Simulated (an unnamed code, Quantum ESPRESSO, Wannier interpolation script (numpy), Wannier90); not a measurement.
# MnSi: anomalous Hall and Nernst conductivities from Wannier functions, part 2 of 2

Aim: the intrinsic anomalous Hall and Nernst conductivities of MnSi, and how far they are converged.

Quantum ESPRESSO and Wannier90; PBE, plane waves, spinors with spin–orbit coupling; Wannier interpolation.

So far. Step 8 (Sums over the zone): The model follows the run's bands within 1.5 eV of the Fermi energy to 14 meV r.m.s. and 84 meV at worst, inside the 50 and 400 meV that were set as limits. Step 8 (Sums over the zone): On the meshes from coarse to fine the Hall conductivity along the spin axis at 300 K reads -195, -159 and -170 S/cm. The last step changes it by about 7 %.

The database entry behind the starting cell differs from later determinations by our own check (0.1 to 0.3 % short, probably kX units), so it need not match the best structure at ambient conditions.

## Step 8: Sums over the zone (continued)

Touching points found near the Fermi energy:

```
     k1       k2       k3  lower band of the model  E - EF (eV)  Chern number (0: line or unresolved)
 0.2149   0.2109   0.2125                       44        0.135                                     0
 0.4974   0.4904  -0.4572                       41       -0.007                                     0
-0.0667  -0.2845   0.3233                       45        0.126                                     0
-0.2847   0.3232  -0.0676                       45        0.126                                     0
 0.3234  -0.0675  -0.2846                       45        0.126                                     0
    0.5   0.4999  -0.4994                       43        0.066                                     0
-0.1718  -0.2955   0.3073                       45        0.131                                     0
-0.2955   0.3077  -0.1681                       45         0.13                                     0
 0.3072  -0.1702  -0.2957                       45         0.13                                     0
-0.2837  -0.2842  -0.2844                       45         0.14                                     0
 0.4208   0.4913  -0.0626                       45       -0.156                                     0
   0.23   0.0429  -0.2618                       44        0.109                                     0
 0.0405  -0.2619   0.2302                       44        0.109                                     0
 -0.262   0.2294   0.0406                       44        0.109                                     0
  0.408    0.408    0.408                       42       -0.088                                     1
-0.4679  -0.4697  -0.3871                       44        0.093                                     1
 -0.387  -0.4678  -0.4697                       44        0.093                                     1
-0.4697  -0.3871  -0.4678                       44        0.093                                     1
-0.3663   0.2403  -0.3568                       44       -0.048                                    -1
-0.3568  -0.3663   0.2403                       44       -0.048                                    -1
 0.2404  -0.3568  -0.3663                       44       -0.048                                    -1
 -0.232  -0.3578  -0.3686                       44       -0.051                                    -1
-0.3686  -0.2321  -0.3578                       44       -0.051                                    -1
-0.3578  -0.3686  -0.2321                       44       -0.051                                    -1
 0.3245   0.3245   0.3245                       44        0.019                                     1
 0.2343  -0.3629   0.3693                       44       -0.059                                    -1
 0.3691   0.2345  -0.3628                       44       -0.059                                    -1
-0.3628   0.3691   0.2345                       44       -0.059                                    -1
-0.3643   0.3708  -0.2261                       44       -0.062                                    -1
 0.3707   -0.226  -0.3643                       44       -0.062                                    -1
-0.2262  -0.3642   0.3706                       44       -0.062                                    -1
-0.4547  -0.4658   0.3794                       44        0.085                                     1
 0.3794  -0.4546  -0.4658                       44        0.085                                     1
-0.4657   0.3791  -0.4546                       44        0.084                                     1
-0.2562   0.3998   0.1491                       45        0.166                                     0
 0.4011    0.149  -0.2558                       45        0.167                                     0
 0.3913   0.4064  -0.4191                       42       -0.099                                     1
 0.4064  -0.4191   0.3914                       42       -0.099                                     1
-0.4191   0.3912   0.4064                       42       -0.099                                     1
-0.4992  -0.4992  -0.4992                       42        0.064                                     0
```

## Step 9: Spin Hall conductivity by postw90

postw90 gives one component by its own formula, as a check of size and sign.

Input file w.win:

```
(the same file with)
berry = true
berry_task = shc
shc_method = qiao
berry_kmesh = 12 12 12
shc_alpha = 1
shc_beta = 2
shc_gamma = 3
kubo_adpt_smr = false
kubo_smr_fixed_en_width = 0.02
fermi_energy_min = 14.8442
fermi_energy_max = 16.8442
fermi_energy_step = 0.1
```

Started as:

```console
$ OMP_NUM_THREADS=1 mpirun -n 8 postw90.x w > shc.out
```

The component asked for, z:xy, has its spin off the axis of the moments.

T = 0 K, mesh [12, 12, 12]. Table of spin Hall conductivity, z:xy by shift of the Fermi energy, zero at the Fermi energy typed for the model:

```
shift of the Fermi energy (eV)  spin Hall conductivity, z:xy ((hbar/e) S/cm)
                        -1.000                                          -716
                        -0.900                                          -423
                        -0.800                                          -334
                        -0.700                                          -238
                        -0.600                                          -127
                        -0.500                                          -300
                        -0.400                                          43.4
                        -0.300                                         -69.7
                        -0.200                                          11.9
                        -0.100                                         -52.5
                         0.000                                         -32.3
                         0.100                                          -386
                         0.200                                          -801
                         0.300                                          -127
                         0.400                                          47.4
                         0.500                                          44.5
                         0.600                                         -13.5
                         0.700                                          -6.7
                         0.800                                         -16.3
                         0.900                                         -41.8
                         1.000                                           5.3
```

The scan is centred on the Fermi energy typed for the model. At zero temperature and on this coarse mesh it is a rough check: at zero shift it gives -32.3, and the dense sum at 300 K gave -20.9 for this component, at a Fermi energy moved by -33 meV.

## Step 10: Summary of results

| Item | Value |
| --- | --- |
| state | ferromagnetic |
| anomalous Hall conductivity at 300 K (yz, zx, xy) | -98, -98, -98 S/cm |
| anomalous Nernst conductivity at 300 K | -0.19, -0.19, -0.19 A/(m K), in doubt |
| Wannier functions | 104, miss along the path 14 meV r.m.s. near the Fermi energy |

At 300 K the intrinsic Hall conductivity along the spin axis is -170 S/cm (in doubt, see below). In doubt: the Hall value (on the coarsest mesh the averaging over the point group removed a part that isn't small against it) and the Nernst value (the coarsest mesh lies far off, so two meshes alone agree). A shift of the Fermi energy by ±0.1 eV moves the largest component between -128 and -85.9 S/cm. The curvature on the map reaches about 109 Å². The search found 23 touching points with a Chern number within 0.2 eV of the Fermi energy; their charges sum to -1, so the list is not whole. No headline spin Hall value is taken, since the listed components don't have their spin along these moments. Only the intrinsic part is computed; wherever there are carriers, scattering adds side-jump and skew parts of either sign. The moments ended far under the typed ones, so the state and its Hall response may hang strongly on the settings.

[Logs and program files are shortened in this print: banners, set-up blocks, solver, clock and traceback lines can be left out without a mark of their own.]

[Logs are printed without paths, hosts, clocks, repeated set-up lines and the standing remarks that a program may print on its own settings, such as how far it seeks lower states.]

[Hosts, paths, dates, database ids (printed as entryN), source tags and the programs' standing remarks are cut or masked in the printed files.]

[Where a cell is said to come from a database of computed structures, the database is the Materials Project.]

[Lattice constants of own cells that a recipe calls measured were typed without a cited source.]

[This study's Quantum ESPRESSO runs used version 7.5.]
